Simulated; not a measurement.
# AlN (F-43m): Al_i (4-fold void), q = +1

How does the lattice of AlN (F-43m) respond to Al_i (4-fold void) at charge +1, and which states lie at the filling edge? The model is a cell of 54 host atoms with 1 Al put in.

Program: an electronic-structure code. Level of theory: plane-wave PAW DFT, r2SCAN; relaxation and single points of a defect supercell at fixed charge in a uniform background. Results are calculated unless marked as measured.

### Step 1. Starting point

The cell holds 55 atoms: 28 Al and 27 N. Cell: a = 9.270 Å, b = 9.270 Å, c = 9.270 Å, α = 60.0°, β = 60.0°, γ = 60.0°. It derives from AlN (space group F-43m). Nearest the centre at fractional (0.250, 0.917, 0.250): Al55 at 0.00 Å, Al21 at 1.89 Å, Al3 at 1.89 Å, Al19 at 1.89 Å, Al33 at 1.89 Å, N4 at 2.18 Å, N20 at 2.18 Å, N2 at 2.18 Å. The cell carries charge +1.

Structure file:

```xyz
55
Lattice="0.0000 6.5546 6.5546 6.5546 0.0000 6.5546 6.5546 6.5546 0.0000" Properties=species:S:1:pos:R:3 pbc="T T T"
Al    0.0000    0.0000    0.0000
N     1.0924    1.0924    1.0924
Al    2.1849    2.1849    0.0000
N     3.2773    3.2773    1.0924
Al    4.3698    4.3698    0.0000
N     5.4622    5.4622    1.0924
Al    2.1849    0.0000    2.1849
N     3.2773    1.0924    3.2773
Al    4.3698    2.1849    2.1849
N     5.4622    3.2773    3.2773
Al    6.5546    4.3698    2.1849
N     7.6471    5.4622    3.2773
Al    4.3698    0.0000    4.3698
N     5.4622    1.0924    5.4622
Al    6.5546    2.1849    4.3698
N     7.6471    3.2773    5.4622
Al    8.7395    4.3698    4.3698
N     9.8320    5.4622    5.4622
Al    0.0000    2.1849    2.1849
N     1.0924    3.2773    3.2773
Al    2.1849    4.3698    2.1849
N     3.2773    5.4622    3.2773
Al    4.3698    6.5546    2.1849
N     5.4622    7.6471    3.2773
Al    2.1849    2.1849    4.3698
N     3.2773    3.2773    5.4622
Al    4.3698    4.3698    4.3698
N     5.4622    5.4622    5.4622
Al    6.5546    6.5546    4.3698
N     7.6471    7.6471    5.4622
Al    4.3698    2.1849    6.5546
N     5.4622    3.2773    7.6471
Al    6.5546    4.3698    6.5546
N     7.6471    5.4622    7.6471
Al    8.7395    6.5546    6.5546
N     9.8320    7.6471    7.6471
Al    0.0000    4.3698    4.3698
N     1.0924    5.4622    5.4622
Al    2.1849    6.5546    4.3698
N     3.2773    7.6471    5.4622
Al    4.3698    8.7395    4.3698
N     5.4622    9.8320    5.4622
Al    2.1849    4.3698    6.5546
N     3.2773    5.4622    7.6471
Al    4.3698    6.5546    6.5546
N     5.4622    7.6471    7.6471
Al    6.5546    8.7395    6.5546
N     7.6471    9.8320    7.6471
Al    4.3698    4.3698    8.7395
N     5.4622    5.4622    9.8320
Al    6.5546    6.5546    8.7395
N     7.6471    7.6471    9.8320
Al    8.7395    8.7395    8.7395
N     9.8320    9.8320    9.8320
Al    7.6471    3.2773    7.6471
```

Known beforehand: the electronic dielectric constant, 4.64, and the static one, 8.52, computed on the host (DFPT, PBEsol, on the r2SCAN cell), and a cell off the functional's own equilibrium shifts the ionic part.

The cell's shortest repeat is 9.3 Å.

### Step 2. Relaxation, r2SCAN

Each atom starts 0.05 Å or so off its site in a random direction: a symmetric start keeps its symmetry, and would miss off-centre moves and Jahn–Teller distortions. Forces are taken at one point at (¼, ¼, ¼). The cell holds 1 electron fewer than the neutral one, with a uniform background that keeps it neutral on the whole.

Contents of qp1.relax/input.yaml:

```yaml
crystal:
  lattice:
    - [0.0, 2.18487925, 2.18487925]
    - [2.18487925, 0.0, 2.18487925]
    - [2.18487925, 2.18487925, 0.0]
  atoms:
    - { symbol: Al, position: [0.0, 0.0, 0.0] }
    - { symbol: "N", position: [0.25, 0.25, 0.25] }
  supercell: [3, 3, 3]
  defects: [{ interstitial: { symbol: Al, position: [0.25, 0.916667, 0.25] } }]
total_charge: 1
basis:
  ecutwfc: 500
  xc_grid: 2
hamiltonian:
  xc: r2scan
kpoints:
  mp_grid: { grid: [1, 1, 1], shift: [0.25, 0.25, 0.25] }
scf:
  occupations: { method: fixed }
  max_iter: 100
output:
  forces: true
  charged_corrections: { epsilon: 4.64, static_epsilon: 8.52 }
relax:
  f_tol: 0.02
  max_steps: 80
  random_displacement: { amplitude: 0.05, seed: 7515 }
checkpoint:
  write: "../qp1.relax.run"
  compress: false
  write_wavefunctions: true
  write_every: 100000
```

Run with:

```bash
$ dft run input.yaml --threads 4 --pin off --max-ram 7536MiB --backend cpu --events-out ev --progress --plain --runs-dir out
```

Numbers of over 12 decimals in the logs are rounded to 6 here.

Output:

```text
[... repeated set-up lines and file paths are left out, and long positions are rounded to six places ...]
Engine: dft, aarch64-unknown-linux-gnu
Pseudopotentials: kind: paw
Pseudopotential: Al, paw, valence charge 3, recommended cutoff 500 eV (meta_gga), Al.paw
Pseudopotential: N, paw, valence charge 5, recommended cutoff 500 eV (meta_gga), N.paw
Functional definition: r2SCAN
  parameter k0 = 0.174
  parameter k1 = 0.065
  parameter a1 = 4.9479
  exchange = r2scan_x(k0 = k0, k1 = k1, a1 = a1)
  correlation = r2scan_c
Crystal: 55 atoms, lattice volume = 563.217 Å³
Basis set: ecut = 500 eV, 14331 PW (Γ), exchange–correlation on 144×144×144 points (8 copies of the dense FFT grid, shifted against one another)
Bands: 164, of which v1, the nominal top of the filled ones, is band 109 counted from 1 (108 counted from 0)
Symmetry: 1 space group operations
k-points: 1
Non-local potential: Al, projectors of the file, l = 0: 2, l = 1: 2, l = 2: 1
Non-local potential: N, projectors of the file, l = 0: 2, l = 1: 2, l = 2: 1
PAW form: soft (Blöchl's): semilocal exchange-correlation on the pseudo side does not see the compensation charge
PAW frozen core: Al, regenerated for the run's functional (the file was generated under x = pbe(κ = 0.804, μ = 0.219515), c = pbe(β = 0.066725))
PAW frozen core: N, regenerated for the run's functional (the file was generated under x = pbe(κ = 0.804, μ = 0.219515), c = pbe(β = 0.066725))
PAW one-centre angular grid: Al, 302 points (default); XC on 160 Gauss nodes
PAW one-centre angular grid: N, 302 points (default); XC on 160 Gauss nodes
Initial density: superposition of atomic densities (neutral atoms scaled as one to the charged cell's electrons: chi_scale 0, normalization atom), corrected by the library's trained network
Initial wavefunctions: pseudopotential atomic-orbital guess
Functional: x = r2scan, c = r2scan; τ floored in thin density (d = 2e-4 eV/Å³)
SCF iter   1: F=—  HF=-25593.881602 eV  |F-HF|=—  |Δ(HF+E_count)|=         —  Δρ=1.53e-2  dr2=1.72e0  dr2_τ=4.85e0  ethr=1.77e-3  ⟨swp⟩=5.0  Hψ=574  notcnv=0  defer=52
preconditioner: auto → Resta (q_TF=auto, 2.329 Å⁻¹)  ε∞=3.6  [insulator: Δε(μ)=1.783 eV  Ē_g=14.240 eV  n_scr=112 (ndim 8)  ℏωp=23.1 eV  f_vac=0.000  ε∞_Penn≈3.6]
SCF iter   2: F=—  HF=-25595.555960 eV  |F-HF|=—  |Δ(HF+E_count)|=    1.67e0  Δρ=6.92e-3  dr2=2.60e-1  dr2_τ=2.59e-2  ethr=7.91e-4  ⟨swp⟩=2.0  Hψ=284  notcnv=0  defer=52
SCF iter   3: F=—  HF=-25595.538861 eV  |F-HF|=—  |Δ(HF+E_count)|=   1.71e-2  Δρ=2.55e-3  dr2=2.83e-2  dr2_τ=2.29e-3  ethr=1.19e-4  ⟨swp⟩=2.0  Hψ=198  notcnv=0  defer=53
SCF iter   4: F=—  HF=-25595.537746 eV  |F-HF|=—  |Δ(HF+E_count)|=   1.12e-3  Δρ=6.77e-4  dr2=2.36e-3  dr2_τ=4.53e-4  ethr=1.30e-5  ⟨swp⟩=2.0  Hψ=200  notcnv=0  defer=53
SCF iter   5: F=—  HF=-25595.537378 eV  |F-HF|=—  |Δ(HF+E_count)|=   3.68e-4  Δρ=1.90e-4  dr2=1.76e-4  dr2_τ=2.94e-5  ethr=1.08e-6  ⟨swp⟩=2.0  Hψ=273  notcnv=0  defer=53
SCF iter   6: F=—  HF=-25595.537420 eV  |F-HF|=—  |Δ(HF+E_count)|=   4.18e-5  Δρ=5.03e-5  dr2=1.32e-5  dr2_τ=1.14e-6  ethr=8.07e-8  ⟨swp⟩=2.0  Hψ=225  notcnv=0  defer=53
SCF iter   7: F=-25595.537423 eV  HF=-25595.537424 eV  |F-HF|=9.02e-7  |Δ(HF+E_count)|=   4.08e-6  Δρ=1.90e-5  dr2=2.01e-6  dr2_τ=2.88e-7  ethr=4.59e-9  ⟨swp⟩=4.0  Hψ=445  notcnv=0
SCF 1 converged in 7 iterations: F = -25595.537423 eV  dr2 = 2.01e-6
  greatest PAW one-centre occupation: 0.816 electrons in one spin orbital (limit 2), on the Al atom at site 54 (counted from 0), in its partial waves of l = 0
relax step   1: F+E_penalty+E_count = -25595.53742343 eV  Δ(F+E_penalty+E_count) = +0.000e0 eV  max|allowed force component| = 8.280e0 eV/Å  Δτ_max = 0.0000 Å  (7 SCF iters, dr2 threshold 1.00e-5 eV, accepted)
[... the SCF cycles and remarks between the steps are left out from here to the last step ...]
relax step   2: F+E_penalty+E_count = -25602.14431369 eV  Δ(F+E_penalty+E_count) = -6.607e0 eV  max|allowed force component| = 3.289e0 eV/Å  Δτ_max = 0.1905 Å  (6 SCF iters, dr2 threshold 1.00e-4 eV, accepted)
relax step   3: F+E_penalty+E_count = -25603.72784855 eV  Δ(F+E_penalty+E_count) = -1.584e0 eV  max|allowed force component| = 1.133e0 eV/Å  Δτ_max = 0.2000 Å  (6 SCF iters, dr2 threshold 1.00e-4 eV, accepted)
relax step   4: F+E_penalty+E_count = -25603.83107186 eV  Δ(F+E_penalty+E_count) = -1.032e-1 eV  max|allowed force component| = 1.153e0 eV/Å  Δτ_max = 0.2000 Å  (6 SCF iters, dr2 threshold 1.00e-4 eV, accepted)
relax step   5: F+E_penalty+E_count = -25604.16821807 eV  Δ(F+E_penalty+E_count) = -3.371e-1 eV  max|allowed force component| = 5.400e-1 eV/Å  Δτ_max = 0.0969 Å  (6 SCF iters, dr2 threshold 1.00e-4 eV, accepted)
relax step   6: F+E_penalty+E_count = -25604.67458571 eV  Δ(F+E_penalty+E_count) = -5.064e-1 eV  max|allowed force component| = 9.437e-1 eV/Å  Δτ_max = 0.2000 Å  (6 SCF iters, dr2 threshold 6.40e-5 eV, accepted)
relax step   7: F+E_penalty+E_count = -25604.48605288 eV  Δ(F+E_penalty+E_count) = +1.885e-1 eV  max|allowed force component| = 1.853e0 eV/Å  Δτ_max = 0.1954 Å  (6 SCF iters, dr2 threshold 1.00e-4 eV, rejected (line search))
relax step   8: F+E_penalty+E_count = -25604.56094851 eV  Δ(F+E_penalty+E_count) = +1.136e-1 eV  max|allowed force component| = 1.127e0 eV/Å  Δτ_max = 0.0957 Å  (8 SCF iters, rejected (line search))
relax step   9: F+E_penalty+E_count = -25604.85836705 eV  Δ(F+E_penalty+E_count) = -1.838e-1 eV  max|allowed force component| = 2.962e-1 eV/Å  Δτ_max = 0.0466 Å  (8 SCF iters, accepted)
relax step  10: F+E_penalty+E_count = -25604.93156234 eV  Δ(F+E_penalty+E_count) = -7.320e-2 eV  max|allowed force component| = 3.259e-1 eV/Å  Δτ_max = 0.1000 Å  (6 SCF iters, dr2 threshold 8.64e-6 eV, accepted)
relax step  11: F+E_penalty+E_count = -25604.89420595 eV  Δ(F+E_penalty+E_count) = +3.736e-2 eV  max|allowed force component| = 6.450e-1 eV/Å  Δτ_max = 0.1500 Å  (6 SCF iters, dr2 threshold 1.05e-5 eV, rejected (line search))
relax step  12: F+E_penalty+E_count = -25604.96824653 eV  Δ(F+E_penalty+E_count) = -3.668e-2 eV  max|allowed force component| = 1.184e-1 eV/Å  Δτ_max = 0.0750 Å  (8 SCF iters, accepted)
relax step  13: F+E_penalty+E_count = -25604.98101074 eV  Δ(F+E_penalty+E_count) = -1.276e-2 eV  max|allowed force component| = 2.002e-1 eV/Å  Δτ_max = 0.0750 Å  (6 SCF iters, dr2 threshold 1.85e-6 eV, accepted)
relax step  14: F+E_penalty+E_count = -25604.98518855 eV  Δ(F+E_penalty+E_count) = -4.178e-3 eV  max|allowed force component| = 1.119e-1 eV/Å  Δτ_max = 0.0118 Å  (5 SCF iters, dr2 threshold 5.29e-6 eV, accepted)
relax step  15: F+E_penalty+E_count = -25604.98741677 eV  Δ(F+E_penalty+E_count) = -2.228e-3 eV  max|allowed force component| = 6.853e-2 eV/Å  Δτ_max = 0.0664 Å  (5 SCF iters, dr2 threshold 3.92e-6 eV, accepted)
relax step  16: F+E_penalty+E_count = -25604.98843849 eV  Δ(F+E_penalty+E_count) = -1.022e-3 eV  max|allowed force component| = 5.542e-2 eV/Å  Δτ_max = 0.0120 Å  (5 SCF iters, dr2 threshold 1.47e-6 eV, accepted)
relax step  17: F+E_penalty+E_count = -25604.98899879 eV  Δ(F+E_penalty+E_count) = -5.603e-4 eV  max|allowed force component| = 1.822e-2 eV/Å  Δτ_max = 0.0068 Å  (5 SCF iters, dr2 threshold 1.15e-6 eV, accepted)
iter 1 solved again at ethr=1.01e-10 eV; its pass at ethr=3.10e-3 eV (dr2=2.20e-7 eV) is discarded
SCF iter   1: F=—  HF=-25604.988999 eV  |F-HF|=—  |Δ(HF+E_count)|=         —  Δρ=6.25e-6  dr2=2.20e-7  dr2_τ=3.95e-8  ethr=1.01e-10  ⟨swp⟩=1.0  Hψ=386  notcnv=0  defer=51
SCF iter   2: F=-25604.988999 eV  HF=-25604.988999 eV  |F-HF|=7.91e-9  |Δ(HF+E_count)|=   3.10e-8  Δρ=2.03e-6  dr2=2.62e-8  dr2_τ=6.19e-9  ethr=4.59e-11  ⟨swp⟩=2.0  Hψ=496  notcnv=0
SCF 18 converged in 2 iterations: F = -25604.988999 eV  dr2 = 2.62e-8
relax step  18: F+E_penalty+E_count = -25604.98899889 eV  Δ(F+E_penalty+E_count) = -9.804e-8 eV  max|allowed force component| = 1.805e-2 eV/Å  Δτ_max = 0.0000 Å  (2 SCF iters, accepted)
NSCF: frozen V_eff on 1 k-points
the band table was solved once a step of the walk had ended and its energy, with any forces and stress, was formed, with the checks that follow a solve (952 applications of the Hamiltonian). They found nothing against the state; [...]
iter 1 solved again at ethr=1.20e-11 eV; its pass at ethr=3.10e-3 eV (dr2=2.62e-8 eV) is discarded
SCF iter   1: F=—  HF=-25604.988999 eV  |F-HF|=—  |Δ(HF+E_count)|=         —  Δρ=2.03e-6  dr2=2.62e-8  dr2_τ=6.19e-9  ethr=1.20e-11  ⟨swp⟩=1.0  Hψ=457  notcnv=0
SCF iter   2: F=-25604.988999 eV  HF=-25604.988999 eV  |F-HF|=4.45e-9  |Δ(HF+E_count)|=   7.13e-9  Δρ=1.30e-6  dr2=1.01e-8  dr2_τ=2.18e-10  ethr=1.20e-11  ⟨swp⟩=3.0  Hψ=358  notcnv=0
SCF 19 converged in 2 iterations: F = -25604.988999 eV  dr2 = 1.01e-8
NSCF: frozen V_eff on 1 k-points
the band table was solved once a step of the walk had ended and its energy, with any forces and stress, was formed, with the checks that follow a solve (644 applications of the Hamiltonian). They found nothing against the state; [...]
SCF converged after 2 iterations
Free energy (F): -25604.988999 eV
Harris-Foulkes:  -25604.988999 eV  (|F-HF|=4.45e-9)
Internal energy: -25604.988999 eV  (E = F + TS)
E sigma→0 (E₀):  -25604.988999 eV
Fermi energy:    9.799291 eV
--- Per-component energies (eV) ---
  E_band       = 376.260480
  E_kinetic    = 4379.118015
  E_local      = -6036.822179  (includes V_loc(G=0)·N_el)
  E_nonlocal   = 1480.718946
  E_hartree    = 2134.030709
  E_xc         = -2704.711914
  E_vxc        = -3246.409232  (∫ρ·V_xc dr)
  E_paw        = -16743.303656  (= ΣΔE_a)
  E_vpaw       = -642.166273  (= ΣTr[D̂ρ^β])
  E_aug_tail   = 0.000469  (compensation charges beyond the density's cutoff)
  E_vtau       = 173.759355  (kinetic-family band-sum trace: ∫τ·v_τ [+ j·A + Jᵃ·Aᵃ] dr)
  E_ewald      = -8111.538120
  E_core_change = -2.481269  (= ΣΔE_core)
  E_smearing   = -0.000000  (= −TS)
  E_closure    = -0.000000  (closes the sum)
  E_deformation_potential = 17.640536  (in the stress; not in F)
  Σ components = -25604.988999   (vs F -25604.988999, Δ=0.00e0)
--- Forces (eV/Å), atoms counted from 1 ---
  atom   1  Al     0.00396605     0.00686488     0.00034301
  atom   2  N      0.00089202    -0.00348200    -0.00632088
  atom   3  Al     0.00066894    -0.01182346    -0.00560490
  atom   4  N     -0.01145837     0.01217776    -0.00108739
  [... 11 atoms left out ...]
  atom  16  N      0.00408671     0.00324433     0.00001646
  [... 2 atoms left out ...]
  atom  19  Al    -0.01544436    -0.01578145     0.00823877
  atom  20  N      0.00734009     0.00774069     0.00781003
  atom  21  Al     0.00725419     0.00658408     0.01347975
  [... 11 atoms left out ...]
  atom  33  Al    -0.01147626     0.00117823    -0.00598404
  atom  34  N      0.01305226    -0.01677036    -0.00156180
  [... 20 atoms left out ...]
  atom  55  Al    -0.01169412    -0.00994191     0.01797438
  max |Σ_I F_I| component: 6.39e-3 eV/Å
--- Charged-cell corrections in eV (Makov–Payne, q = +1.000 e, ε = 8.520) ---
  F (periodic)     = -25604.988999  (uncorrected; the corrections below are reported, never added to it)
  E_corr1          = +0.295549  (monopole, q²α_M/2εL)
  F Makov-Payne    = -25604.693450  (F + E_corr1; no measured alignment; for a localised charge, not one spread in a band: unchecked)
  no potential alignment in this run, which stands beside a crystal: run the host's input off dft write-host-input, and read the two finished runs by dft place-levels (neither reads a slab, a wire or a sheet, whose cell leaves a vacuum)
--- Band table (eV) ---
  k-point 0: bands = ["-8.8952", "-8.1450", "-7.9060", "-7.7090", [... 156 left out ...] "18.4209", "18.5506", "18.6557", "18.8975"]
--- Relaxed structure (18 steps of the walk, 15 accepted, 0 SCFs on fresh bases) ---
  F+E_penalty+E_count = -25604.98899889 eV   max|allowed force component| = 1.805e-2 eV/Å
  atoms:
    - { symbol: Al, position: [-0.000407, -0.004027, 0.006452] }
    - { symbol: N, position: [0.103315, 0.078000, 0.075515] }
    - { symbol: Al, position: [-0.003520, -0.008090, 0.357364] }
    - { symbol: N, position: [0.059807, 0.090373, 0.448608] }
    [... 11 atoms left out ...]
    - { symbol: N, position: [0.074611, 0.741778, 0.435499] }
    [... 2 atoms left out ...]
    - { symbol: Al, position: [0.353051, 0.019976, -0.089854] }
    - { symbol: N, position: [0.425709, 0.092909, 0.021146] }
    - { symbol: Al, position: [0.304713, -0.028263, 0.398514] }
    [... 11 atoms left out ...]
    - { symbol: Al, position: [0.324783, 0.663800, 0.357298] }
    - { symbol: N, position: [0.423300, 0.726878, 0.448724] }
    [... 20 atoms left out ...]
    - { symbol: Al, position: [0.290434, 0.957879, 0.175418] }
```

The job ended after 1.7 min (4 threads of Arm Neoverse V2, shared host; peak memory 1.2 GiB).

The steps of the relaxation:

```csv
step,energy less that of the first step (eV),largest force component (eV/Å)
1,0.0000,8.2801
2,-6.6069,3.2886
3,-8.1904,1.1328
4,-8.2936,1.1527
5,-8.6308,0.5400
6,-9.1372,0.9437
7,-8.9486,1.8526
8,-9.0235,1.1270
9,-9.3209,0.2962
10,-9.3941,0.3259
11,-9.3568,0.6450
12,-9.4308,0.1184
13,-9.4436,0.2002
14,-9.4478,0.1119
15,-9.4500,0.0685
16,-9.4510,0.0554
17,-9.4516,0.0182
18,-9.4516,0.0180
```

Relaxation steps 7, 8, 11 were tried and not accepted.

The atoms that moved most (Å, from the sites as typed, ahead of the random displacement, the mean shift of all atoms taken out):

```csv
atom,dx,dy,dz,length
Al19,-0.460,-0.459,0.252,0.697
Al55,-0.221,-0.223,0.527,0.614
Al21,0.240,0.241,-0.381,0.510
N20,-0.347,-0.347,0.114,0.504
N24,-0.291,-0.292,0.253,0.484
N34,0.056,0.255,-0.116,0.286
N4,0.253,0.056,-0.116,0.284
Al3,0.102,0.136,-0.084,0.189
```

The largest force component ends at 0.0180 eV/Å, within the tolerance of 0.02 eV/Å. The energy fell by 9.45 eV, counted from the randomly displaced start.

Neighbours of Al55 at the end:

```csv
atom,distance (Å)
N20,1.781
N2,1.936
N32,1.938
Al19,2.051
Al21,2.206
Al3,2.334
Al33,2.334
N4,2.750
N34,2.753
```

(Continued in part 2 of 2.)

[Logs are printed without paths, hosts, clocks, repeated set-up lines and the standing remarks that a program may print on its own settings, such as how far it seeks lower states.]

[Hosts, paths, dates, database ids (printed as entryN), source tags and the programs' standing remarks are cut or masked in the printed files.]

[A defect's name tells the site on which it was built; relaxed atoms can leave that site.]

[For some hosts the program warned that the k-mesh of the response run may be too coarse for force constants and the static dielectric constant; such warnings are not shown here.]
